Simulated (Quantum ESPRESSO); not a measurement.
## GaN under biaxial strain, [001] free

How do the gap, the valleys and the masses of GaN change in a film strained to its substrate, grown along [001]? The cell was relaxed beforehand at this level; its volume lies 4.0 % over that of the starting entry.

Method: DFT PBE, scalar-relativistic, plane waves, PseudoDojo norm-conserving pseudopotentials, table sr-pbe-0.4.1-standard, in Quantum ESPRESSO 7.5.

Report form: the programs' logs are mostly left out.

The database entry behind the starting cell differs from later determinations by our own check (about 0.3 % short, ideal inner coordinate), so it need not match the best structure at ambient conditions.

**1. Starting point**

Symmetry: P6_3mc, No. 186, hexagonal system. The conventional cell has a = 3.219 Å, b = 3.219 Å, c = 5.244 Å, α = 90.00°, β = 90.00°, γ = 120.00°. Nearest to Ga lie 4 N at 1.97 to 1.98 Å. N has 4 Ga at 1.97 to 1.98 Å nearest. Farther neighbours and most contacts between anions are not listed.

**2. Ground state**

The ground state of the cell from which the strained cells are made.

Input file scf.in:

```
&control
   calculation = 'scf'
   prefix = 'x'
   outdir = './tmp'
   pseudo_dir = './pseudo'
   tprnfor = .true.
   tstress = .true.
/
&system
   ibrav = 0
   nat = 4
   ntyp = 2
   ecutwfc = 84.0
   occupations = 'fixed'
   nbnd = 20
/
&electrons
   conv_thr = 1.0d-12
   mixing_beta = 0.7
   electron_maxstep = 100
/
ATOMIC_SPECIES
 Ga     69.7230  Ga.upf
 N      14.0070  N.upf
CELL_PARAMETERS angstrom
     3.219190590    0.000000000    0.000000000
    -1.609595295    2.787900830    0.000000000
     0.000000000    0.000000000    5.243822957
ATOMIC_POSITIONS crystal
 Ga     0.333333333   0.666666667  -0.000867143
 Ga     0.666666667   0.333333333   0.499132857
 N      0.333333333   0.666666667   0.375867143
 N      0.666666667   0.333333333   0.875867143
K_POINTS automatic
 9 9 4 0 0 0
```

Command:

```
OMP_NUM_THREADS=1 mpirun -n 4 pw.x -nk 4 -in scf.in > scf.out
```

It took 23 s on 4 MPI ranks of Arm Neoverse V1, shared host; peak memory 0.08 GiB; 93 s of CPU time.

A gap read on the k-mesh alone can miss the band edges.

This step gave:

| Property | Result |
| --- | --- |
| free energy | -4728.2875 eV |
| energy per atom | -1182.0719 eV |
| volume per atom | 11.77 Å³ |
| pressure | 0.02200 GPa |
| gap on the ground-state mesh | 1.743 eV |

At this level the gap is 1.74 eV on the k-mesh of the self-consistent run, which can miss the band edges.

**3. Cell, strain +0 %**

The unstrained member of the series.

Input file relax.in:

```
&control
   calculation = 'relax'
   prefix = 'x'
   outdir = './tmp'
   pseudo_dir = './pseudo'
   tprnfor = .true.
   tstress = .true.
   forc_conv_thr = 1.5d-04
   etot_conv_thr = 1.0d-06
   nstep = 40
/
&system
   ibrav = 0
   nat = 4
   ntyp = 2
   ecutwfc = 84.0
   occupations = 'smearing'
   smearing = 'gaussian'
   degauss = 0.001
/
&electrons
   conv_thr = 1.0d-10
   mixing_beta = 0.7
   electron_maxstep = 100
/
&ions
/
ATOMIC_SPECIES
 Ga     69.7230  Ga.upf
 N      14.0070  N.upf
CELL_PARAMETERS angstrom
     3.219190590    0.000000000    0.000000000
    -1.609595295    2.787900830    0.000000000
     0.000000000    0.000000000    5.244149065
ATOMIC_POSITIONS crystal
 Ga     0.333333333   0.666666667  -0.000867143
 Ga     0.666666667   0.333333333   0.499132857
 N      0.333333333   0.666666667   0.375867143
 N      0.666666667   0.333333333   0.875867143
K_POINTS automatic
 9 9 4 0 0 0
```

Command:

```
OMP_NUM_THREADS=1 mpirun -n 4 pw.x -nk 4 -in relax.in > relax.out
```

Elapsed: 18 s, on 4 MPI ranks; peak memory 0.09 GiB.

No atom moved by 0.005 Å in the relaxation.

The pressure is 0.01 GPa.

**4. Band edges, strain +0 %**

Central differences along 13 directions give the curvature at each extremum. Two step lengths are used, which the caption names.

Input file bands.in:

```
&control
  verbosity = 'high'
   calculation = 'bands'
   prefix = 'x'
   outdir = './tmp'
   pseudo_dir = './pseudo'
/
&system
  nbnd = 28
   ibrav = 0
   nat = 4
   ntyp = 2
   ecutwfc = 84.0
   occupations = 'smearing'
   smearing = 'gaussian'
   degauss = 0.001
/
&electrons
  diago_full_acc = .true.
  diago_thr_init = 1.0d-9
   conv_thr = 1.0d-10
   mixing_beta = 0.7
   electron_maxstep = 100
/
ATOMIC_SPECIES
 Ga     69.7230  Ga.upf
 N      14.0070  N.upf
CELL_PARAMETERS angstrom
     3.219190590    0.000000000    0.000000000
    -1.609595295    2.787900830    0.000000000
     0.000000000    0.000000000    5.244149065
ATOMIC_POSITIONS crystal
 Ga     0.333333333   0.666666667  -0.000867143
 Ga     0.666666667   0.333333333   0.499132857
 N      0.333333333   0.666666667   0.375867143
 N      0.666666667   0.333333333   0.875867143
K_POINTS crystal
 106
   0.000000000  0.000000000  0.000000000 1
   0.004098801 -0.002049400  0.000000000 1
   0.000000000  0.003549666  0.000000000 1
   0.000000000  0.000000000  0.006677058 1
   0.002898290  0.001060848  0.000000000 1
   0.002898290 -0.003959138  0.000000000 1
   0.002898290 -0.001449145  0.004721393 1
   0.002898290 -0.001449145 -0.004721393 1
      [... 98 more points cut here ...]
```

Command:

```
OMP_NUM_THREADS=1 mpirun -n 4 pw.x -nk 4 -in bands.in > bands.out
```

Elapsed: 26 s, on 4 MPI ranks; peak memory 0.09 GiB; 1.7 min of CPU time.

Principal masses from central differences at 0.008 and 0.03 1/Å; none where several bands meet, where no mass tensor could be fitted or where the gap at the point is too small for a parabola; 0.04 and 0.08 1/Å away from Γ, extrapolated to zero step, since the plane-wave count jumps with k. Band extrema:

```tsv
band	point	k1	k2	k3	valleys in the zone	degeneracy	E - E_VBM (eV)	direct gap there (eV)	m1 (m_e)	m2 (m_e)	m3 (m_e)	DOS mass of one valley (m_e)	conductivity mass (m_e)	non-parabolicity (1/eV)
conduction	Γ	0	0	0	1	1	1.743	1.743	0.146	0.162	0.162	0.157	0.156	-
valence	Γ	0	0	0	1	2	0	1.743	-	-	-	-	-	-
```

The gap is 1.743 eV.

**5. Cell, strain -0.5 %**

The strain in the plane is imposed. The free axis is adjusted in a few runs until its stress vanishes, with the ions relaxed where symmetry leaves them free; the last run is shown.

The cell differs from the one that the last finished run ended in (a 3.219 → 3.203 Å, b 3.219 → 3.203 Å, c 5.244 → 5.256 Å).

Changes to relax.in since step 3:

```diff
@@ -31,5 +31,5 @@
 CELL_PARAMETERS angstrom
-     3.219190590    0.000000000    0.000000000
-    -1.609595295    2.787900830    0.000000000
-     0.000000000    0.000000000    5.244149065
+     3.203094637    0.000000000    0.000000000
+    -1.601547319    2.773961326    0.000000000
+     0.000000000    0.000000000    5.256185295
 ATOMIC_POSITIONS crystal
```

Command:

```
OMP_NUM_THREADS=1 mpirun -n 4 pw.x -nk 4 -in relax.in > relax.out
```

Elapsed: 43 s, on 4 MPI ranks; peak memory 0.18 GiB; 2.9 min of CPU time.

Hardly anything moved in the relaxation; the energy changed by under 0.2 meV an atom.

With a free strain of +0.24 %, built into this cell, the stress on the free axis is gone.

**6. Band edges, strain -0.5 %**

Input file bands.in:

```
&control
  verbosity = 'high'
   calculation = 'bands'
   prefix = 'x'
   outdir = './tmp'
   pseudo_dir = './pseudo'
/
&system
  nbnd = 28
   ibrav = 0
   nat = 4
   ntyp = 2
   ecutwfc = 84.0
   occupations = 'smearing'
   smearing = 'gaussian'
   degauss = 0.001
/
&electrons
  diago_full_acc = .true.
  diago_thr_init = 1.0d-9
   conv_thr = 1.0d-10
   mixing_beta = 0.7
   electron_maxstep = 100
/
ATOMIC_SPECIES
 Ga     69.7230  Ga.upf
 N      14.0070  N.upf
CELL_PARAMETERS angstrom
     3.203094637    0.000000000    0.000000000
    -1.601547319    2.773961326    0.000000000
     0.000000000    0.000000000    5.256185295
ATOMIC_POSITIONS crystal
 Ga     0.333333333   0.666666667  -0.000279884
 Ga     0.666666667   0.333333333   0.499720116
 N      0.333333333   0.666666667   0.375279884
 N      0.666666667   0.333333333   0.875279884
K_POINTS crystal
 106
   0.000000000  0.000000000  0.000000000 1
   0.004078307 -0.002039153  0.000000000 1
   0.000000000  0.003531917  0.000000000 1
   0.000000000  0.000000000  0.006692383 1
   0.002883798  0.001055543  0.000000000 1
   0.002883798 -0.003939342  0.000000000 1
   0.002883798 -0.001441899  0.004732229 1
   0.002883798 -0.001441899 -0.004732229 1
      [... 98 more points cut here ...]
```

Command:

```
OMP_NUM_THREADS=1 mpirun -n 4 pw.x -nk 4 -in bands.in > bands.out
```

Run time: 26 s. Hardware: 4 MPI ranks; peak memory 0.18 GiB.

Principal masses from central differences at 0.008 and 0.03 1/Å; none where several bands meet, where no mass tensor could be fitted or where the gap at the point is too small for a parabola; 0.04 and 0.08 1/Å away from Γ, extrapolated to zero step, since the plane-wave count jumps with k. Band extrema:

```tsv
band	point	k1	k2	k3	valleys in the zone	degeneracy	E - E_VBM (eV)	direct gap there (eV)	m1 (m_e)	m2 (m_e)	m3 (m_e)	DOS mass of one valley (m_e)	conductivity mass (m_e)	non-parabolicity (1/eV)
conduction	Γ	0	0	0	1	1	1.769	1.769	0.148	0.166	0.166	0.16	0.159	-
valence	Γ	0	0	0	1	2	0	1.769	-	-	-	-	-	-
```

The gap is 1.769 eV, +26 meV against the first member of the series.

**7. Cell, strain +0.5 %**

The cell differs from the one that the last finished run ended in (a 3.203 → 3.235 Å, b 3.203 → 3.235 Å, c 5.256 → 5.232 Å).

Changes to relax.in since step 5:

```diff
@@ -31,5 +31,5 @@
 CELL_PARAMETERS angstrom
-     3.203094637    0.000000000    0.000000000
-    -1.601547319    2.773961326    0.000000000
-     0.000000000    0.000000000    5.256185295
+     3.235286543    0.000000000    0.000000000
+    -1.617643272    2.801840335    0.000000000
+     0.000000000    0.000000000    5.232223712
 ATOMIC_POSITIONS crystal
```

Command:

```
OMP_NUM_THREADS=1 mpirun -n 4 pw.x -nk 4 -in relax.in > relax.out
```

Wall time 43 s (4 MPI ranks); peak memory 0.18 GiB.

Hardly anything moved in the relaxation; the energy changed by under 0.2 meV an atom.

With a free strain of -0.22 %, built into this cell, the stress on the free axis is gone.

**8. Band edges, strain +0.5 %**

Input file bands.in:

```
&control
  verbosity = 'high'
   calculation = 'bands'
   prefix = 'x'
   outdir = './tmp'
   pseudo_dir = './pseudo'
/
&system
  nbnd = 28
   ibrav = 0
   nat = 4
   ntyp = 2
   ecutwfc = 84.0
   occupations = 'smearing'
   smearing = 'gaussian'
   degauss = 0.001
/
&electrons
  diago_full_acc = .true.
  diago_thr_init = 1.0d-9
   conv_thr = 1.0d-10
   mixing_beta = 0.7
   electron_maxstep = 100
/
ATOMIC_SPECIES
 Ga     69.7230  Ga.upf
 N      14.0070  N.upf
CELL_PARAMETERS angstrom
     3.235286543    0.000000000    0.000000000
    -1.617643272    2.801840335    0.000000000
     0.000000000    0.000000000    5.232223712
ATOMIC_POSITIONS crystal
 Ga     0.333333333   0.666666667  -0.001423848
 Ga     0.666666667   0.333333333   0.498576152
 N      0.333333333   0.666666667   0.376423848
 N      0.666666667   0.333333333   0.876423848
K_POINTS crystal
 106
   0.000000000  0.000000000  0.000000000 1
   0.004119295 -0.002059647  0.000000000 1
   0.000000000  0.003567414  0.000000000 1
   0.000000000  0.000000000  0.006661874 1
   0.002912781  0.001066152  0.000000000 1
   0.002912781 -0.003978933  0.000000000 1
   0.002912781 -0.001456391  0.004710656 1
   0.002912781 -0.001456391 -0.004710656 1
      [... 98 more points cut here ...]
```

Command:

```
OMP_NUM_THREADS=1 mpirun -n 4 pw.x -nk 4 -in bands.in > bands.out
```

Elapsed: 25 s, on 4 MPI ranks; peak memory 0.18 GiB; 1.7 min of CPU time.

Principal masses from central differences at 0.008 and 0.03 1/Å; none where several bands meet, where no mass tensor could be fitted or where the gap at the point is too small for a parabola; 0.04 and 0.08 1/Å away from Γ, extrapolated to zero step, since the plane-wave count jumps with k. Band extrema:

```tsv
band	point	k1	k2	k3	valleys in the zone	degeneracy	E - E_VBM (eV)	direct gap there (eV)	m1 (m_e)	m2 (m_e)	m3 (m_e)	DOS mass of one valley (m_e)	conductivity mass (m_e)	non-parabolicity (1/eV)
conduction	Γ	0	0	0	1	1	1.708	1.708	0.144	0.158	0.158	0.153	0.153	-
valence	Γ	0	0	0	1	1	0	1.708	-	-	-	-	-	-
```

The gap is 1.708 eV, -35 meV against the first member of the series. An edge has no usable curvature at the listed point, so the true extremum may lie a little off it.

**9. Cell, strain -1 %**

The cell differs from the one that the last finished run ended in (a 3.235 → 3.187 Å, b 3.235 → 3.187 Å, c 5.232 → 5.268 Å).

Changes to relax.in since step 7:

```diff
@@ -31,5 +31,5 @@
 CELL_PARAMETERS angstrom
-     3.235286543    0.000000000    0.000000000
-    -1.617643272    2.801840335    0.000000000
-     0.000000000    0.000000000    5.232223712
+     3.186998684    0.000000000    0.000000000
+    -1.593499342    2.760021822    0.000000000
+     0.000000000    0.000000000    5.268302868
 ATOMIC_POSITIONS crystal
```

Command:

```
OMP_NUM_THREADS=1 mpirun -n 4 pw.x -nk 4 -in relax.in > relax.out
```

Elapsed: 46 s, on 4 MPI ranks; peak memory 0.18 GiB.

Relaxation path:

```tsv
step	energy less that of the first step (eV)	largest force (eV/Å)
1	0.0000	0.1356
2	-0.0012	0.0762
3	-0.0017	0.0088
4	-0.0017	0.0002
```

The relaxed structure:

```xyz
4
Lattice="3.1870 0.0000 0.0000 -1.5935 2.7600 0.0000 0.0000 0.0000 5.2683" Properties=species:S:1:pos:R:3 pbc="T T T"
Ga    0.0000    1.8400    0.0017
Ga    1.5935    0.9200    2.6358
N     0.0000    1.8400    1.9739
N     1.5935    0.9200    4.6081
```

With a free strain of +0.47 %, built into this cell, the stress on the free axis is gone.

**10. Band edges, strain -1 %**

Input file bands.in:

```
&control
  verbosity = 'high'
   calculation = 'bands'
   prefix = 'x'
   outdir = './tmp'
   pseudo_dir = './pseudo'
/
&system
  nbnd = 28
   ibrav = 0
   nat = 4
   ntyp = 2
   ecutwfc = 84.0
   occupations = 'smearing'
   smearing = 'gaussian'
   degauss = 0.001
/
&electrons
  diago_full_acc = .true.
  diago_thr_init = 1.0d-9
   conv_thr = 1.0d-10
   mixing_beta = 0.7
   electron_maxstep = 100
/
ATOMIC_SPECIES
 Ga     69.7230  Ga.upf
 N      14.0070  N.upf
CELL_PARAMETERS angstrom
     3.186998684    0.000000000    0.000000000
    -1.593499342    2.760021822    0.000000000
     0.000000000    0.000000000    5.268302868
ATOMIC_POSITIONS crystal
 Ga     0.333333333   0.666666667   0.000320708
 Ga     0.666666667   0.333333333   0.500320708
 N      0.333333333   0.666666667   0.374679292
 N      0.666666667   0.333333333   0.874679292
K_POINTS crystal
 106
   0.000000000  0.000000000  0.000000000 1
   0.004057813 -0.002028906  0.000000000 1
   0.000000000  0.003514169  0.000000000 1
   0.000000000  0.000000000  0.006707812 1
   0.002869307  0.001050239  0.000000000 1
   0.002869307 -0.003919546  0.000000000 1
   0.002869307 -0.001434653  0.004743139 1
   0.002869307 -0.001434653 -0.004743139 1
      [... 98 more points cut here ...]
```

Command:

```
OMP_NUM_THREADS=1 mpirun -n 4 pw.x -nk 4 -in bands.in > bands.out
```

The job ended after 25 s (4 MPI ranks; peak memory 0.18 GiB; 1.7 min of CPU time).

Principal masses from central differences at 0.008 and 0.03 1/Å; none where several bands meet, where no mass tensor could be fitted or where the gap at the point is too small for a parabola; 0.04 and 0.08 1/Å away from Γ, extrapolated to zero step, since the plane-wave count jumps with k. Band extrema:

```tsv
band	point	k1	k2	k3	valleys in the zone	degeneracy	E - E_VBM (eV)	direct gap there (eV)	m1 (m_e)	m2 (m_e)	m3 (m_e)	DOS mass of one valley (m_e)	conductivity mass (m_e)	non-parabolicity (1/eV)
conduction	Γ	0	0	0	1	1	1.791	1.791	0.149	0.17	0.17	0.163	0.162	-
valence	Γ	0	0	0	1	2	0	1.791	-	-	-	-	-	-
```

The gap is 1.791 eV, +48 meV against the first member of the series.

**11. Cell, strain +1 %**

The cell differs from the one that the last finished run ended in (a 3.187 → 3.251 Å, b 3.187 → 3.251 Å, c 5.268 → 5.220 Å).

Changes to relax.in since step 9:

```diff
@@ -31,5 +31,5 @@
 CELL_PARAMETERS angstrom
-     3.186998684    0.000000000    0.000000000
-    -1.593499342    2.760021822    0.000000000
-     0.000000000    0.000000000    5.268302868
+     3.251382496    0.000000000    0.000000000
+    -1.625691248    2.815779839    0.000000000
+     0.000000000    0.000000000    5.220350905
 ATOMIC_POSITIONS crystal
```

Command:

```
OMP_NUM_THREADS=1 mpirun -n 4 pw.x -nk 4 -in relax.in > relax.out
```

Run time: 44 s. Hardware: 4 MPI ranks; peak memory 0.18 GiB; 3 min of CPU time.

With a free strain of -0.45 %, built into this cell, the stress on the free axis is gone.

**12. Band edges, strain +1 %**

Input file bands.in:

```
&control
  verbosity = 'high'
   calculation = 'bands'
   prefix = 'x'
   outdir = './tmp'
   pseudo_dir = './pseudo'
/
&system
  nbnd = 28
   ibrav = 0
   nat = 4
   ntyp = 2
   ecutwfc = 84.0
   occupations = 'smearing'
   smearing = 'gaussian'
   degauss = 0.001
/
&electrons
  diago_full_acc = .true.
  diago_thr_init = 1.0d-9
   conv_thr = 1.0d-10
   mixing_beta = 0.7
   electron_maxstep = 100
/
ATOMIC_SPECIES
 Ga     69.7230  Ga.upf
 N      14.0070  N.upf
CELL_PARAMETERS angstrom
     3.251382496    0.000000000    0.000000000
    -1.625691248    2.815779839    0.000000000
     0.000000000    0.000000000    5.220350905
ATOMIC_POSITIONS crystal
 Ga     0.333333333   0.666666667  -0.001967974
 Ga     0.666666667   0.333333333   0.498032026
 N      0.333333333   0.666666667   0.376967974
 N      0.666666667   0.333333333   0.876967974
K_POINTS crystal
 106
   0.000000000  0.000000000  0.000000000 1
   0.004139789 -0.002069894  0.000000000 1
   0.000000000  0.003585162  0.000000000 1
   0.000000000  0.000000000  0.006646757 1
   0.002927273  0.001071456  0.000000000 1
   0.002927273 -0.003998729  0.000000000 1
   0.002927273 -0.001463636  0.004699967 1
   0.002927273 -0.001463636 -0.004699967 1
      [... 98 more points cut here ...]
```

Command:

```
OMP_NUM_THREADS=1 mpirun -n 4 pw.x -nk 4 -in bands.in > bands.out
```

Elapsed: 25 s, on 4 MPI ranks; peak memory 0.18 GiB; 1.7 min of CPU time.

Principal masses from central differences at 0.008 and 0.03 1/Å; none where several bands meet, where no mass tensor could be fitted or where the gap at the point is too small for a parabola; 0.04 and 0.08 1/Å away from Γ, extrapolated to zero step, since the plane-wave count jumps with k; none for the valence maximum, since another band lies close below it and the curvature changes within a few kT or between the two step lengths. Band extrema:

```tsv
band	point	k1	k2	k3	valleys in the zone	degeneracy	E - E_VBM (eV)	direct gap there (eV)	m1 (m_e)	m2 (m_e)	m3 (m_e)	DOS mass of one valley (m_e)	conductivity mass (m_e)	non-parabolicity (1/eV)
conduction	Γ	0	0	0	1	1	1.639	1.639	0.142	0.154	0.154	0.15	0.149	-
valence	Γ	0	0	0	1	1	0	1.639	-	-	-	-	-	-
```

The gap is 1.639 eV, -104 meV against the first member of the series.

**13. Cell, strain -1.5 %**

The cell differs from the one that the last finished run ended in (a 3.251 → 3.171 Å, b 3.251 → 3.171 Å, c 5.220 → 5.281 Å).

Changes to relax.in since step 11:

```diff
@@ -31,5 +31,5 @@
 CELL_PARAMETERS angstrom
-     3.251382496    0.000000000    0.000000000
-    -1.625691248    2.815779839    0.000000000
-     0.000000000    0.000000000    5.220350905
+     3.170902731    0.000000000    0.000000000
+    -1.585451366    2.746082318    0.000000000
+     0.000000000    0.000000000    5.280514028
 ATOMIC_POSITIONS crystal
```

Command:

```
OMP_NUM_THREADS=1 mpirun -n 4 pw.x -nk 4 -in relax.in > relax.out
```

Run time: 52 s. Hardware: 4 MPI ranks; peak memory 0.18 GiB.

With a free strain of +0.70 %, built into this cell, the stress on the free axis is gone.

**14. Band edges, strain -1.5 %**

Input file bands.in:

```
&control
  verbosity = 'high'
   calculation = 'bands'
   prefix = 'x'
   outdir = './tmp'
   pseudo_dir = './pseudo'
/
&system
  nbnd = 28
   ibrav = 0
   nat = 4
   ntyp = 2
   ecutwfc = 84.0
   occupations = 'smearing'
   smearing = 'gaussian'
   degauss = 0.001
/
&electrons
  diago_full_acc = .true.
  diago_thr_init = 1.0d-9
   conv_thr = 1.0d-10
   mixing_beta = 0.7
   electron_maxstep = 100
/
ATOMIC_SPECIES
 Ga     69.7230  Ga.upf
 N      14.0070  N.upf
CELL_PARAMETERS angstrom
     3.170902731    0.000000000    0.000000000
    -1.585451366    2.746082318    0.000000000
     0.000000000    0.000000000    5.280514028
ATOMIC_POSITIONS crystal
 Ga     0.333333333   0.666666667   0.000938499
 Ga     0.666666667   0.333333333   0.500938499
 N      0.333333333   0.666666667   0.374061501
 N      0.666666667   0.333333333   0.874061501
K_POINTS crystal
 106
   0.000000000  0.000000000  0.000000000 1
   0.004037319 -0.002018659  0.000000000 1
   0.000000000  0.003496421  0.000000000 1
   0.000000000  0.000000000  0.006723359 1
   0.002854815  0.001044935  0.000000000 1
   0.002854815 -0.003899750  0.000000000 1
   0.002854815 -0.001427408  0.004754133 1
   0.002854815 -0.001427408 -0.004754133 1
      [... 98 more points cut here ...]
```

Command:

```
OMP_NUM_THREADS=1 mpirun -n 4 pw.x -nk 4 -in bands.in > bands.out
```

Wall time 25 s (4 MPI ranks); peak memory 0.18 GiB.

Principal masses from central differences at 0.008 and 0.03 1/Å; none where several bands meet, where no mass tensor could be fitted or where the gap at the point is too small for a parabola; 0.04 and 0.08 1/Å away from Γ, extrapolated to zero step, since the plane-wave count jumps with k. Band extrema:

```tsv
band	point	k1	k2	k3	valleys in the zone	degeneracy	E - E_VBM (eV)	direct gap there (eV)	m1 (m_e)	m2 (m_e)	m3 (m_e)	DOS mass of one valley (m_e)	conductivity mass (m_e)	non-parabolicity (1/eV)
conduction	Γ	0	0	0	1	1	1.81	1.81	0.15	0.174	0.174	0.166	0.165	-
valence	Γ	0	0	0	1	2	0	1.81	-	-	-	-	-	-
```

The gap is 1.810 eV, +66 meV against the first member of the series.

[end of part 1 of 2]

[Launcher and loader lines and one remark on files are left out of these logs.]

[Logs are printed without paths, hosts, clocks, repeated set-up lines and the standing remarks that a program may print on its own settings, such as how far it seeks lower states.]

[Hosts, paths, dates, database ids (printed as entryN), source tags and the programs' standing remarks are cut or masked in the printed files.]
